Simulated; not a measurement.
# Charge state −1 of O_i (8-fold void) in SiO2 (P3_221)

One charge state (−1) of a self-interstitial in SiO2 (P3_221), run in a cell of 72 host atoms with 1 O put in.

Method: plane-wave PAW DFT, PBEsol, HSE06 and PBE0; relaxation and single points of a defect supercell at fixed charge in a uniform background.

## (1) Starting point

The cell holds 73 atoms: 24 Si and 49 O. Its edges and angles: a = 9.896 Å, b = 9.896 Å, c = 10.882 Å, α = 90.0°, β = 90.0°, γ = 120.0°. It derives from SiO2 (space group P3_221). Nearest the centre at fractional (1.000, 0.174, 0.417): O73 at 0.00 Å, O53 at 2.28 Å, O4 at 2.28 Å, O59 at 2.28 Å, O7 at 2.28 Å, O15 at 2.39 Å, O45 at 2.39 Å, Si11 at 2.48 Å. The cell carries charge −1.

Structure file:

```xyz
73
Lattice="9.8965 0.0000 0.0000 -4.9482 8.5706 0.0000 0.0000 0.0000 10.8825" Properties=species:S:1:pos:R:3 pbc="T T T"
Si   -1.1635    2.0152    1.8137
Si    1.3106    2.2701    0.0000
Si    2.3270    0.0000    3.6275
O    -1.0939    3.1405    2.9817
O     0.7926    3.6624    4.7954
O     0.3013    1.7677    1.1679
O     1.3802    1.1448    4.2733
O     2.7754    2.5176    0.6458
O     3.2668    0.6229    2.4595
Si   -1.1635    2.0152    7.2550
Si    1.3106    2.2701    5.4412
Si    2.3270    0.0000    9.0687
O    -1.0939    3.1405    8.4229
O     0.7926    3.6624   10.2367
O     0.3013    1.7677    6.6092
O     1.3802    1.1448    9.7145
O     2.7754    2.5176    6.0870
O     3.2668    0.6229    7.9008
Si   -3.6376    6.3005    1.8137
Si   -1.1635    6.5554    0.0000
Si   -0.1471    4.2853    3.6275
O    -3.5680    7.4258    2.9817
O    -1.6815    7.9477    4.7954
O    -2.1728    6.0530    1.1679
O    -1.0939    5.4301    4.2733
O     0.3013    6.8029    0.6458
O     0.7926    4.9082    2.4595
Si   -3.6376    6.3005    7.2550
Si   -1.1635    6.5554    5.4412
Si   -0.1471    4.2853    9.0687
O    -3.5680    7.4258    8.4229
O    -1.6815    7.9477   10.2367
O    -2.1728    6.0530    6.6092
O    -1.0939    5.4301    9.7145
O     0.3013    6.8029    6.0870
O     0.7926    4.9082    7.9008
Si    3.7848    2.0152    1.8137
Si    6.2589    2.2701    0.0000
Si    7.2752    0.0000    3.6275
O     3.8543    3.1405    2.9817
O     5.7409    3.6624    4.7954
O     5.2495    1.7677    1.1679
O     6.3284    1.1448    4.2733
O     7.7236    2.5176    0.6458
O     8.2150    0.6229    2.4595
Si    3.7848    2.0152    7.2550
Si    6.2589    2.2701    5.4412
Si    7.2752    0.0000    9.0687
O     3.8543    3.1405    8.4229
O     5.7409    3.6624   10.2367
O     5.2495    1.7677    6.6092
O     6.3284    1.1448    9.7145
O     7.7236    2.5176    6.0870
O     8.2150    0.6229    7.9008
Si    1.3106    6.3005    1.8137
Si    3.7848    6.5554    0.0000
Si    4.8011    4.2853    3.6275
O     1.3802    7.4258    2.9817
O     3.2668    7.9477    4.7954
O     2.7754    6.0530    1.1679
O     3.8543    5.4301    4.2733
O     5.2495    6.8029    0.6458
O     5.7409    4.9082    2.4595
Si    1.3106    6.3005    7.2550
Si    3.7848    6.5554    5.4412
Si    4.8011    4.2853    9.0687
O     1.3802    7.4258    8.4229
O     3.2668    7.9477   10.2367
O     2.7754    6.0530    6.6092
O     3.8543    5.4301    9.7145
O     5.2495    6.8029    6.0870
O     5.7409    4.9082    7.9008
O     9.0367    1.4892    4.5344
```

The host's dielectric constants go in as inputs: (2.49, 2.49, 2.52) for the electrons alone, (4.63, 4.63, 4.85) with the ions, from a response run on this crystal (DFPT, PBEsol) at that run's own cell.

The cell's shortest repeat is 9.9 Å.

The total moment is held at 1 μB.

## (2) Relaxing the atoms, PBEsol

Random displacements of about 0.05 Å break the site symmetry at the start, so that the relaxation can reach a distorted minimum if there is one. Forces are taken at one point at (¼, ¼, ¼). The cell holds 1 electron more than the neutral one, with a uniform background that keeps it neutral on the whole. The electron count is odd, so at least one spin is unpaired; this run locks the moment at 1 μB.

qm1_M1.relax/input.yaml

```yaml
crystal:
  lattice:
    - [4.94823701, 0.0, 0.0]
    - [-2.4741185, 4.28529895, 0.0]
    - [0.0, 0.0, 5.44124108]
  atoms:
    - { symbol: Si, position: [0.0, 0.470263, 0.333333] }
    - { symbol: Si, position: [0.529737, 0.529737, 0.0] }
    - { symbol: Si, position: [0.470263, 0.0, 0.666667] }
    - { symbol: O, position: [0.145358, 0.732865, 0.547981] }
    - { symbol: O, position: [0.587508, 0.854642, 0.881314] }
    - { symbol: O, position: [0.267135, 0.412492, 0.214648] }
    - { symbol: O, position: [0.412492, 0.267135, 0.785352] }
    - { symbol: O, position: [0.854642, 0.587508, 0.118686] }
    - { symbol: O, position: [0.732865, 0.145358, 0.452019] }
  supercell: [2, 2, 2]
  defects:
    - { interstitial: { symbol: O, position: [1.0, 0.173757, 0.416667] } }
total_charge: -1
basis:
  ecutwfc: 420
  xc_grid: 2
hamiltonian:
  xc: pbesol
  pseudopotentials: { kind: paw, paw: { folder: soft_1 }, xc_functional: pbe }
kpoints:
  mp_grid: { grid: [1, 1, 1], shift: [0.25, 0.25, 0.25] }
magnetization:
  spin_polarized: true
  initial_magnetization: 1
  spin_locking: { lock_magnetization: hard }
scf:
  occupations: { method: fixed }
  max_iter: 80
output:
  forces: true
  charged_corrections:
    epsilon: [2.49, 2.49, 2.52]
    static_epsilon: [4.63, 4.63, 4.85]
    defect_position: [1.0, 0.17373, 0.416667]
relax:
  f_tol: 0.02
  max_steps: 60
  random_displacement: { amplitude: 0.05, seed: 794 }
checkpoint:
  write: "../qm1_M1.relax.run"
  compress: false
  write_wavefunctions: true
  write_every: 100000
```

Command:

```
> dft run input.yaml --threads 8 --pin off --max-ram 18841MiB --backend cpu --events-out ev --progress --plain --runs-dir out
```

Numbers of over 12 decimals in the logs are rounded to 6 here.

Output:

```text
[... repeated set-up lines and file paths are left out, and long positions are rounded to six places ...]
Engine: dft, aarch64-unknown-linux-gnu
Pseudopotentials: kind: paw
Pseudopotential: Si, paw, valence charge 4, recommended cutoff 420 eV (normal), soft_1/Si.paw
Pseudopotential: O, paw, valence charge 6, recommended cutoff 420 eV (normal), soft_1/O.paw
Functional definition: PBEsol
  exchange = pbesol_x
  correlation = pbesol_c
Crystal: 73 atoms, lattice volume = 923.038 Å³
Basis set: ecut = 420 eV, 18049 PW (Γ), exchange–correlation on 144×144×150 points (8 copies of the dense FFT grid, shifted against one another)
Bands: 269, of which v1, the nominal top of the filled ones, is band 196 counted from 1 (195 counted from 0)
Symmetry: 1 space group operations
k-points: 1
Non-local potential: Si, projectors of the file, l = 0: 2, l = 1: 2, l = 2: 1
Non-local potential: O, projectors of the file, l = 0: 2, l = 1: 2, l = 2: 1
PAW form: soft (Blöchl's): semilocal exchange-correlation on the pseudo side does not see the compensation charge
PAW frozen core: Si, regenerated for the run's functional, and the local potential with it (the file was generated under x = pbe(κ = 0.804, μ = 0.219515), c = pbe(β = 0.066725))
PAW frozen core: O, regenerated for the run's functional, and the local potential with it (the file was generated under x = pbe(κ = 0.804, μ = 0.219515), c = pbe(β = 0.066725))
PAW one-centre angular grid: Si, 110 points (default); XC on 64 Gauss nodes
PAW one-centre angular grid: O, 110 points (default); XC on 64 Gauss nodes
Initial density: superposition of atomic densities (chi_scale 0.1, normalization cell, long waves kept (reshape's long-wave potential 0.20 eV rms))
Starting moments: Σ|m| = 1 μB on 73 of 73 sites
Initial wavefunctions: pseudopotential atomic-orbital guess
Functional: x = pbesol(κ = 0.804, μ = 0.123457), c = pbesol(β = 0.046)
SCF iter   1: F=—  HF=-42496.436809 eV  |F-HF|=—  |Δ(HF+E_count)|=         —  Δρ=6.11e-2 (↑5.96e-2 ↓6.11e-2)  dr2=1.18e2  dr2_m=1.11e0  M=1.000 μB ∫|m|=1.049 μB  β_m=0.30  ethr=3.10e-3  ⟨swp⟩=5.0  Hψ=1752  notcnv=0  defer=138
preconditioner: auto → Resta (q_TF=auto, 2.364 Å⁻¹)  ε∞=2.9  [insulator: Δε(μ)=0.115 eV  Ē_g=17.641 eV  n_scr=212 (ndim 8)  ℏωp=24.2 eV  f_vac=0.006  ε∞_Penn≈2.9]
spin=Collinear: Resta preconditioning applied to the charge; magnetization (m = ρ↑ − ρ↓) channel mixes plain (no charge-response kernel on spin).
SCF iter   2: F=—  HF=-42470.310212 eV  |F-HF|=—  |Δ(HF+E_count)|=    2.61e1  Δρ=3.00e-2 (↑2.86e-2 ↓3.00e-2)  dr2=2.68e1  dr2_m=5.62e-1  M=1.000 μB ∫|m|=1.047 μB  β_m=0.42  ethr=3.10e-3  ⟨swp⟩=3.0  Hψ=955  notcnv=0  defer=143
SCF iter   3: F=—  HF=-42464.696290 eV  |F-HF|=—  |Δ(HF+E_count)|=    5.61e0  Δρ=1.30e-2 (↑1.23e-2 ↓1.30e-2)  dr2=2.62e0  dr2_m=1.18e-1  M=1.000 μB ∫|m|=1.066 μB  β_m=0.67  ethr=3.10e-3  ⟨swp⟩=3.0  Hψ=799  notcnv=0  defer=143
SCF iter   4: F=—  HF=-42464.676315 eV  |F-HF|=—  |Δ(HF+E_count)|=   2.00e-2  Δρ=1.98e-3 (↑1.98e-3 ↓1.45e-3)  dr2=1.00e-1  dr2_m=1.92e-3  M=1.000 μB ∫|m|=1.092 μB  β_m=0.65  ethr=6.69e-4  ⟨swp⟩=2.0  Hψ=853  notcnv=0  defer=143
SCF iter   5: F=—  HF=-42464.694144 eV  |F-HF|=—  |Δ(HF+E_count)|=   1.78e-2  Δρ=1.04e-3 (↑6.59e-4 ↓1.04e-3)  dr2=2.11e-2  dr2_m=9.72e-4  M=1.000 μB ∫|m|=1.107 μB  β_m=0.72  ethr=2.57e-5  ⟨swp⟩=3.5  Hψ=783  notcnv=0  defer=143
SCF iter   6: F=—  HF=-42464.710114 eV  |F-HF|=—  |Δ(HF+E_count)|=   1.60e-2  Δρ=4.62e-4 (↑3.09e-4 ↓4.62e-4)  dr2=3.15e-3  dr2_m=3.78e-4  M=1.000 μB ∫|m|=1.105 μB  β_m=0.86  ethr=5.39e-6  ⟨swp⟩=3.0  Hψ=784  notcnv=0  defer=143
SCF iter   7: F=—  HF=-42464.713815 eV  |F-HF|=—  |Δ(HF+E_count)|=   3.70e-3  Δρ=3.82e-4 (↑2.26e-4 ↓3.82e-4)  dr2=1.59e-3  dr2_m=2.44e-4  M=1.000 μB ∫|m|=1.107 μB  β_m=0.78  ethr=8.07e-7  ⟨swp⟩=3.0  Hψ=755  notcnv=0  defer=143
SCF iter   8: F=—  HF=-42464.713879 eV  |F-HF|=—  |Δ(HF+E_count)|=   6.38e-5  Δρ=2.59e-4 (↑5.27e-5 ↓2.59e-4)  dr2=2.24e-4  dr2_m=1.68e-4  M=1.000 μB ∫|m|=1.107 μB  β_m=0.89  ethr=4.06e-7  ⟨swp⟩=2.0  Hψ=734  notcnv=0  defer=143
SCF iter   9: F=—  HF=-42464.714158 eV  |F-HF|=—  |Δ(HF+E_count)|=   2.79e-4  Δρ=1.37e-4 (↑4.61e-5 ↓1.37e-4)  dr2=9.81e-5  dr2_m=4.51e-5  M=1.000 μB ∫|m|=1.107 μB  β_m=0.95  ethr=5.74e-8  ⟨swp⟩=3.0  Hψ=889  notcnv=0  defer=143
SCF iter  10: F=—  HF=-42464.714283 eV  |F-HF|=—  |Δ(HF+E_count)|=   1.25e-4  Δρ=8.11e-5 (↑6.51e-5 ↓8.11e-5)  dr2=1.13e-4  dr2_m=6.41e-6  M=1.000 μB ∫|m|=1.107 μB  β_m=0.81  ethr=2.51e-8  ⟨swp⟩=3.0  Hψ=1010  notcnv=0  defer=143
SCF iter  11: F=—  HF=-42464.714276 eV  |F-HF|=—  |Δ(HF+E_count)|=   6.59e-6  Δρ=2.55e-5 (↑1.49e-5 ↓2.55e-5)  dr2=7.45e-6  dr2_m=1.22e-6  M=1.000 μB ∫|m|=1.107 μB  β_m=0.91  ethr=2.56e-9  ⟨swp⟩=3.0  Hψ=2009  notcnv=0
SCF iter  12: F=-42464.714290 eV  HF=-42464.714290 eV  |F-HF|=7.98e-7  |Δ(HF+E_count)|=   1.44e-5  Δρ=9.33e-6 (↑8.22e-6 ↓9.33e-6)  dr2=1.83e-6  dr2_m=5.17e-8  M=1.000 μB ∫|m|=1.107 μB  ethr=1.91e-9  ⟨swp⟩=4.5  Hψ=1526  notcnv=0
SCF 1 converged in 12 iterations: F = -42464.714290 eV  dr2 = 1.83e-6
  greatest PAW one-centre occupation: 0.884 electrons in one spin orbital (limit 2), on the O atom at site 72 (counted from 0), in its partial waves of l = 0
relax step   1: F+E_penalty+E_count = -42464.71428967 eV  Δ(F+E_penalty+E_count) = +0.000e0 eV  max|allowed force component| = 4.729e0 eV/Å  Δτ_max = 0.0000 Å  (12 SCF iters, dr2 threshold 1.00e-5 eV, accepted)
[... the SCF cycles and remarks between the steps are left out from here to the last step ...]
relax step   2: F+E_penalty+E_count = -42466.99291631 eV  Δ(F+E_penalty+E_count) = -2.279e0 eV  max|allowed force component| = 3.830e0 eV/Å  Δτ_max = 0.1024 Å  (8 SCF iters, dr2 threshold 1.00e-4 eV, accepted)
relax step   3: F+E_penalty+E_count = -42469.08604313 eV  Δ(F+E_penalty+E_count) = -2.093e0 eV  max|allowed force component| = 8.807e-1 eV/Å  Δτ_max = 0.1940 Å  (8 SCF iters, dr2 threshold 1.00e-4 eV, accepted)
relax step   4: F+E_penalty+E_count = -42469.56803831 eV  Δ(F+E_penalty+E_count) = -4.820e-1 eV  max|allowed force component| = 5.128e-1 eV/Å  Δτ_max = 0.2000 Å  (9 SCF iters, dr2 threshold 4.85e-5 eV, accepted)
relax step   5: F+E_penalty+E_count = -42469.74716039 eV  Δ(F+E_penalty+E_count) = -1.791e-1 eV  max|allowed force component| = 7.856e-1 eV/Å  Δτ_max = 0.0982 Å  (8 SCF iters, dr2 threshold 1.64e-5 eV, accepted)
relax step   6: F+E_penalty+E_count = -42469.77093415 eV  Δ(F+E_penalty+E_count) = -2.377e-2 eV  max|allowed force component| = 1.328e0 eV/Å  Δτ_max = 0.1323 Å  (7 SCF iters, dr2 threshold 1.00e-4 eV, accepted)
[...]
relax step  14: F+E_penalty+E_count = -42470.14110985 eV  Δ(F+E_penalty+E_count) = -2.659e-2 eV  max|allowed force component| = 4.510e-1 eV/Å  Δτ_max = 0.1372 Å  (7 SCF iters, dr2 threshold 1.47e-5 eV, accepted)
relax step  15: F+E_penalty+E_count = -42470.20582581 eV  Δ(F+E_penalty+E_count) = -6.472e-2 eV  max|allowed force component| = 5.088e-1 eV/Å  Δτ_max = 0.2000 Å  (7 SCF iters, dr2 threshold 9.38e-5 eV, accepted)
relax step  16: F+E_penalty+E_count = -42470.28076025 eV  Δ(F+E_penalty+E_count) = -7.493e-2 eV  max|allowed force component| = 2.140e-1 eV/Å  Δτ_max = 0.1963 Å  (7 SCF iters, dr2 threshold 1.00e-4 eV, accepted)
relax step  17: F+E_penalty+E_count = -42470.33844932 eV  Δ(F+E_penalty+E_count) = -5.769e-2 eV  max|allowed force component| = 3.099e-1 eV/Å  Δτ_max = 0.2000 Å  (8 SCF iters, dr2 threshold 8.10e-6 eV, accepted)
relax step  18: F+E_penalty+E_count = -42470.41736455 eV  Δ(F+E_penalty+E_count) = -7.892e-2 eV  max|allowed force component| = 4.003e-1 eV/Å  Δτ_max = 0.1953 Å  (8 SCF iters, dr2 threshold 1.70e-5 eV, accepted)
relax step  19: F+E_penalty+E_count = -42470.49211160 eV  Δ(F+E_penalty+E_count) = -7.475e-2 eV  max|allowed force component| = 6.959e-1 eV/Å  Δτ_max = 0.1954 Å  (7 SCF iters, dr2 threshold 1.00e-4 eV, accepted)
relax step  20: F+E_penalty+E_count = -42470.59123215 eV  Δ(F+E_penalty+E_count) = -9.912e-2 eV  max|allowed force component| = 3.521e-1 eV/Å  Δτ_max = 0.1174 Å  (7 SCF iters, dr2 threshold 1.00e-4 eV, accepted)
relax step  21: F+E_penalty+E_count = -42470.55861535 eV  Δ(F+E_penalty+E_count) = +3.262e-2 eV  max|allowed force component| = 5.886e-1 eV/Å  Δτ_max = 0.0892 Å  (7 SCF iters, dr2 threshold 3.17e-5 eV, rejected (line search))
relax step  22: F+E_penalty+E_count = -42470.61213493 eV  Δ(F+E_penalty+E_count) = -2.090e-2 eV  max|allowed force component| = 1.144e-1 eV/Å  Δτ_max = 0.0446 Å  (9 SCF iters, accepted)
relax step  23: F+E_penalty+E_count = -42470.61472269 eV  Δ(F+E_penalty+E_count) = -2.588e-3 eV  max|allowed force component| = 1.965e-2 eV/Å  Δτ_max = 0.0258 Å  (7 SCF iters, dr2 threshold 1.38e-6 eV, accepted)
iter 1 solved again at ethr=8.96e-11 eV; its pass at ethr=3.10e-3 eV (dr2=3.50e-7 eV) is discarded
SCF iter   1: F=—  HF=-42470.614723 eV  |F-HF|=—  |Δ(HF+E_count)|=         —  Δρ=3.55e-6 (↑3.44e-6 ↓3.55e-6)  dr2=3.51e-7  dr2_m=7.47e-9  M=1.000 μB ∫|m|=1.102 μB  β_m=0.30  ethr=8.96e-11  ⟨swp⟩=1.0  Hψ=1224  notcnv=0  defer=138
SCF iter   2: F=—  HF=-42470.614723 eV  |F-HF|=—  |Δ(HF+E_count)|=   4.89e-8  Δρ=2.22e-6 (↑2.09e-6 ↓2.22e-6)  dr2=1.51e-7  dr2_m=3.93e-9  M=1.000 μB ∫|m|=1.102 μB  β_m=0.52  ethr=8.96e-11  ⟨swp⟩=2.0  Hψ=677  notcnv=0  defer=138
SCF iter   3: F=-42470.614723 eV  HF=-42470.614723 eV  |F-HF|=3.58e-8  |Δ(HF+E_count)|=   1.23e-7  Δρ=8.34e-7 (↑7.72e-7 ↓8.34e-7)  dr2=2.97e-8  dr2_m=4.58e-10  M=1.000 μB ∫|m|=1.102 μB  ethr=2.56e-11  ⟨swp⟩=3.0  Hψ=1239  notcnv=0
SCF 24 converged in 3 iterations: F = -42470.614723 eV  dr2 = 2.97e-8
relax step  24: F+E_penalty+E_count = -42470.61472280 eV  Δ(F+E_penalty+E_count) = -1.166e-7 eV  max|allowed force component| = 1.960e-2 eV/Å  Δτ_max = 0.0000 Å  (3 SCF iters, accepted)
NSCF: frozen V_eff on 1 k-points
the band table was solved once a step of the walk had ended and its energy, with any forces and stress, was formed, with the checks that follow a solve (2934 applications of the Hamiltonian). They found nothing against the state; [...]
SCF converged after 3 iterations
Magnetization: 1.0000 μB (196.0000 up, 195.0000 down)
Absolute magnetization: 1.1027 μB (∫|ρ↑−ρ↓|, with the PAW one-centre terms)
Spin contamination: 0.0031 ħ² per cell (⟨S²⟩ above its minimum at these occupations)
Per-site moments (μB) at R_I (Å): [(-0.00211517, 0.683309), (-7.142833617593897e-5, 0.662020), (3.451283388626837e-5, 0.665410), [... 70 left out ...]
Free energy (F): -42470.614723 eV
Harris-Foulkes:  -42470.614723 eV  (|F-HF|=3.58e-8)
Internal energy: -42470.614723 eV  (E = F + TS)
E sigma→0 (E₀):  -42470.614723 eV
Fermi energy:    3.325150 (↑ 3.325150, ↓ 3.050423) eV
--- Per-component energies (eV) ---
  E_band       = -1705.575969
  E_kinetic    = 9474.747679
  E_local      = -23809.336546  (includes V_loc(G=0)·N_el)
  E_nonlocal   = 3114.470777
  E_hartree    = 8689.882241
  E_xc         = -4839.387240
  E_vxc        = -5635.842136  (∫ρ·V_xc dr)
  E_paw        = -19692.113418  (= ΣΔE_a)
  E_vpaw       = -2229.420902  (= ΣTr[D̂ρ^β])
  E_aug_tail   = 0.040746  (compensation charges beyond the density's cutoff)
  E_ewald      = -15411.405525
  E_core_change = 2.486565  (= ΣΔE_core)
  E_smearing   = -0.000000  (= −TS)
  E_closure    = -0.000000  (closes the sum)
  E_deformation_potential = -11.774479  (in the stress; not in F)
  Σ components = -42470.614723   (vs F -42470.614723, Δ=0.00e0)
--- Forces (eV/Å), atoms counted from 1 ---
  atom   1  Si     0.01284332     0.00225607     0.01535681
  atom   2  Si    -0.00412498    -0.00247726     0.00370683
  [... 1 atom left out ...]
  atom   4  O      0.00140615     0.00552285     0.00184140
  atom   5  O     -0.00007651     0.00359688    -0.00251391
  [... 1 atom left out ...]
  atom   7  O     -0.00062651    -0.00363711     0.00094544
  [... 3 atoms left out ...]
  atom  11  Si    -0.00452732     0.00629823     0.00148437
  [... 3 atoms left out ...]
  atom  15  O     -0.00081264     0.00109375     0.00503283
  [... 23 atoms left out ...]
  atom  39  Si     0.00696995     0.00532804     0.00983949
  [... 5 atoms left out ...]
  atom  45  O     -0.01960023    -0.00562127    -0.01578356
  [... 7 atoms left out ...]
  atom  53  O     -0.00000617     0.00322733     0.00088626
  [... 5 atoms left out ...]
  atom  59  O      0.00180877     0.00103190    -0.00668822
  [... 13 atoms left out ...]
  atom  73  O      0.01036159    -0.01768032     0.01097578
  max |Σ_I F_I| component: 4.14e-5 eV/Å
--- Charged-cell corrections in eV (Makov–Payne, q = -1.000 e, ε = [4.630, 4.630, 4.850]) ---
  F (periodic)     = -42470.614723  (uncorrected; the corrections below are reported, never added to it)
  E_corr1          = +0.446651  (monopole, q²α_M/2ε̄L, of the cell on which ε is isotropic)
  F Makov-Payne    = -42470.168071  (F + E_corr1; no measured alignment; for a localised charge, not one spread in a band: unchecked)
  no potential alignment in this run, which stands beside a crystal: run the host's input off dft write-host-input, and read the two finished runs by dft place-levels (neither reads a slab, a wire or a sheet, whose cell leaves a vacuum)
--- Band table (eV) ---
  k-point 0 ↑: bands = ["-16.8074", "-16.6785", "-16.6400", "-16.5801", [... 261 left out ...] "14.1410", "14.1930", "14.2284", "14.2608"]
  k-point 0 ↓: bands = ["-16.7982", "-16.6773", "-16.6087", "-16.5783", [... 261 left out ...] "14.1481", "14.1987", "14.2374", "14.2697"]
--- Relaxed structure (24 steps of the walk, 21 accepted, 0 SCFs on fresh bases) ---
  F+E_penalty+E_count = -42470.61472280 eV   max|allowed force component| = 1.960e-2 eV/Å
  atoms:
    - { symbol: Si, position: [-0.021220, 0.218806, 0.173331] }
    - { symbol: Si, position: [0.251576, 0.258531, 0.006746] }
    [... 1 atom left out ...]
    - { symbol: O, position: [0.063721, 0.367437, 0.271216] }
    - { symbol: O, position: [0.289088, 0.422651, 0.436404] }
    [... 1 atom left out ...]
    - { symbol: O, position: [0.218876, 0.131965, 0.398889] }
    [... 3 atoms left out ...]
    - { symbol: Si, position: [0.266315, 0.266143, 0.501569] }
    [... 3 atoms left out ...]
    - { symbol: O, position: [0.132646, 0.207668, 0.607129] }
    [... 23 atoms left out ...]
    - { symbol: Si, position: [0.747910, 0.004774, 0.331493] }
    [... 5 atoms left out ...]
    - { symbol: O, position: [0.784283, 0.084686, 0.177646] }
    [... 7 atoms left out ...]
    - { symbol: O, position: [0.925875, 0.296551, 0.562624] }
    [... 5 atoms left out ...]
    - { symbol: O, position: [0.769803, 0.925284, 0.462127] }
    [... 13 atoms left out ...]
    - { symbol: O, position: [-0.062630, 0.070826, 0.290155] }
```

Run time: 4.3 min. Hardware: 8 threads of Arm Neoverse V2, shared host; peak memory 2.7 GiB.

Step by step (22 of 24):

```csv
step,energy less that of the first step (eV),largest force component (eV/Å)
1,0.0000,4.7289
2,-2.2786,3.8301
3,-4.3718,0.8807
4,-4.8537,0.5128
5,-5.0329,0.7856
6,-5.0566,1.3278
8,-5.2687,0.7226
9,-5.2687,0.3108
10,-5.2686,0.7230
11,-5.3158,0.2488
12,-5.3474,0.2630
13,-5.4002,0.1786
14,-5.4268,0.4510
15,-5.4915,0.5088
16,-5.5665,0.2140
17,-5.6242,0.3099
19,-5.7778,0.6959
20,-5.8769,0.3521
21,-5.8443,0.5886
22,-5.8978,0.1144
23,-5.9004,0.0196
24,-5.9004,0.0196
```

Relaxation steps 8, 10, 21 were tried and not accepted.

The atoms that moved most (Å, from the sites as typed, ahead of the random displacement, the mean shift of all atoms taken out):

```csv
atom,dx,dy,dz,length
O73,-0.107,-0.883,-1.380,1.642
O45,-0.869,0.102,-0.529,1.023
O59,-0.224,-0.018,0.231,0.322
O58,0.154,-0.139,0.143,0.252
O42,-0.042,0.223,-0.070,0.237
Si1,-0.126,-0.141,0.070,0.201
O44,0.087,0.170,-0.034,0.194
O50,0.134,0.073,-0.092,0.178
```

The largest force component ends at 0.0196 eV/Å, within the tolerance of 0.02 eV/Å. The energy fell by 5.90 eV, counted from the randomly displaced start.

Neighbours of O73 at the end:

| atom | distance (Å) |
| --- | --- |
| Si39 | 1.709 |
| Si1 | 1.824 |
| O45 | 2.005 |
| O59 | 2.437 |
| O6 | 2.526 |
| O4 | 2.560 |
| O7 | 2.800 |
| O43 | 2.860 |

Among the atoms that came to bonding distance: Si1–O73 1.82 Å (from 2.79); Si39–O73 1.71 Å (from 2.48).

[end of part 1 of 3]

[Logs are printed without paths, hosts, clocks, repeated set-up lines and the standing remarks that a program may print on its own settings, such as how far it seeks lower states.]

[Hosts, paths, dates, database ids (printed as entryN), source tags and the programs' standing remarks are cut or masked in the printed files.]

[A defect's name tells the site on which it was built; relaxed atoms can leave that site.]

[For some hosts the program warned that the k-mesh of the response run may be too coarse for force constants and the static dielectric constant; such warnings are not shown here.]
